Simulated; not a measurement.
# ZnS (F-43m): energy less the reference against strain, fitted and tested on a withheld row

The database entry behind the starting cell differs from later determinations by our own check (about 0.1 % short), so it need not match the best structure at ambient conditions.

System: ZnS (F-43m), 1 S and 1 Zn in the cell. From the study “ZnS (F-43m): modes against biaxial strain in the (111) plane”.

Method: DFT PBE, scalar-relativistic, plane waves, PAW; PAW set soft_1. Settings shared by all rows: cutoff 420 eV. Only the zone centre was solved, so an instability at another wavevector cannot show here.

Stress is positive in compression; energies are extrapolated to zero smearing, and E0 is that at rest; the axis is the normal of the plane; the edges not held and the atoms are relaxed in each cell.

Computed values, one withheld:

| strain (%) | energy less the reference (meV/atom) |
| --- | --- |
| -4 | 31.50 |
| -3 | 17.47 |
| -2 | 7.65 |
| -1 | 1.88 |
| 0 | 0.00 |
| 1 | 1.82 |
| 2 | 7.12 |
| 3 | ? |
| 4 | 27.33 |

**Question.** Fit the rows given and predict the energy less the reference at strain = 3 %.

**Law.** Counted from rest, the energy starts with the square of the strain, and a cubic term holds the first anharmonic part. In symbols, E = c2 x² + c3 x³, x in %, with energy less the reference in meV/atom.

**Fit.** Least squares on 7 rows gives c2 = 1.8395 and c3 = -0.03269.

| strain (%) | computed | fit | computed − fit |
| --- | --- | --- | --- |
| -4 | 31.50 | 31.524 | -0.024 |
| -3 | 17.47 | 17.438 | 0.032 |
| -2 | 7.65 | 7.620 | 0.030 |
| -1 | 1.88 | 1.872 | 0.008 |
| 1 | 1.82 | 1.807 | 0.013 |
| 2 | 7.12 | 7.096 | 0.024 |
| 4 | 27.33 | 27.340 | -0.010 |

The cubic term is negative, so stretching costs less than compression of the same size.

**Prediction.** At strain = 3 % the law predicts 15.673 meV/atom. The computed value is 15.70 meV/atom, 0.027 above the prediction. The row lies between fitted rows, so this is an interpolation. The miss is about equal to the rms residual of the fit, 0.022.

Wall times in the study that this comes from, which may hold more runs than are used here (PBE, ZnS, 2 atoms, cutoff 420 eV), all on 4 threads of Arm Neoverse V1, shared host:

| run | k-mesh | runs | wall time |
| --- | --- | --- | --- |
| cell relaxation | 10×10×10 | 1 | 3.9 s |
| cell relaxation | 12×12×12 | 9 | 5.2 to 17 s each |
| DFPT phonons | 12×12×12 | 9 | 35 to 51 s each |

[Hosts, paths, dates, database ids (printed as entryN), source tags and the programs' standing remarks are cut or masked in the printed files.]
